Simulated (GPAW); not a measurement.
Consider Pd (Palladium, Fm-3m).

```xyz
1
Lattice="0.0000 1.9465 1.9465 1.9465 0.0000 1.9465 1.9465 1.9465 0.0000" Properties=species:S:1:pos:R:3 pbc="T T T"
Pd    0.0000    0.0000    0.0000
```

Absorber: atom 1, with 12 Pd at 2.75 Å (cuboctahedral, site symmetry m-3m). Method: GPAW, LDA, excited-electron core hole (neutral cell), 8-atom cell with 5.5 Å between holes, 6×6×6 k points, dipole transitions, Gaussian full width 2.25 eV up to 4 eV, rising linearly to 3.5 eV at 25 eV.

Q: Predict the near-edge structure at the Pd L₃ edge.

Main maxima up to 30 eV above the zero (height): 2.2 eV (0.80), 13.2 eV (1.37), 21.4 eV (1.24) and 28.2 eV (1.54). At an L edge the dipole rule selects empty d (and weakly s) states on the absorber, and this run shows no strong white line at the onset; the kept electron can fill the absorber's last d holes, so the method may weaken a line that a measurement shows. 

The Pd L₃ spectrum (energy from the lowest empty level; intensity scaled to a mean of 1 over the first 20 eV):

```tsv
E (eV)	intensity
-2.0	0.01
-1.5	0.03
-1.0	0.09
-0.5	0.19
0.0	0.35
0.5	0.51
1.0	0.66
1.5	0.75
2.0	0.80
2.5	0.80
3.0	0.78
3.5	0.76
4.0	0.74
4.5	0.71
5.0	0.67
5.5	0.66
6.0	0.69
6.5	0.77
7.0	0.87
7.5	0.95
8.0	0.98
8.5	0.98
9.0	0.98
9.5	1.00
10.0	1.06
10.5	1.15
11.0	1.24
11.5	1.31
12.0	1.35
12.5	1.37
13.0	1.37
13.5	1.37
14.0	1.37
14.5	1.35
15.0	1.34
15.5	1.31
16.0	1.27
16.5	1.21
17.0	1.14
17.5	1.06
18.0	0.99
18.5	0.95
19.0	0.94
19.5	0.99
20.0	1.07
20.5	1.16
21.0	1.22
21.5	1.23
22.0	1.19
22.5	1.09
23.0	0.98
23.5	0.89
24.0	0.84
24.5	0.85
25.0	0.93
25.5	1.05
26.0	1.19
26.5	1.33
27.0	1.44
27.5	1.51
28.0	1.54
28.5	1.53
29.0	1.49
29.5	1.42
30.0	1.33
30.5	1.23
31.0	1.12
31.5	1.02
32.0	0.94
```

Only the L₃ part is meant: spin–orbit coupling of the core level isn't computed and the L₂ copy isn't added. The script folds with a Gaussian, whereas the core hole's own line is a Lorentzian, so the onset is too steep and the first peak too high. The holes are only 5.5 Å apart, so the shape is probably not converged with cell size; no larger cell was run here. Lifetime broadening is put in by hand, and intensities beyond about 20 eV depend on it and on the partial waves. The structure is a published determination, not relaxed.

Measured cost of the runs behind these results (GPAW, LDA, Pd, cutoff 430 eV), all on 2 MPI ranks of Arm Neoverse V2, shared host:

| run | atoms | k-mesh | spectrum's k-mesh | empty bands | core hole | wall time |
| --- | --- | --- | --- | --- | --- | --- |
| SCF | 1 | 11×11×11 | – | – | – | 6.7 s |
| core-level spectrum | 8 | 6×6×6 | 6×6×6 | 113 | XCH | 2.7 min |

[Banner, clock and machine lines of the logs are left out without a mark of their own.]

[Logs are printed without paths, hosts, clocks, repeated set-up lines and the standing remarks that a program may print on its own settings, such as how far it seeks lower states.]

[Hosts, paths, dates, database ids (printed as entryN), source tags and the programs' standing remarks are cut or masked in the printed files.]

[Lists of maxima count a maximum above −3 eV only where it reaches 4 % of the highest in the window and stands out from its surroundings by 2 % of it (1.5 % where it reaches 55 %); shoulders and weaker maxima are passed over, and of the rest the first, up to two pre-edge ones and the few strongest are named.]
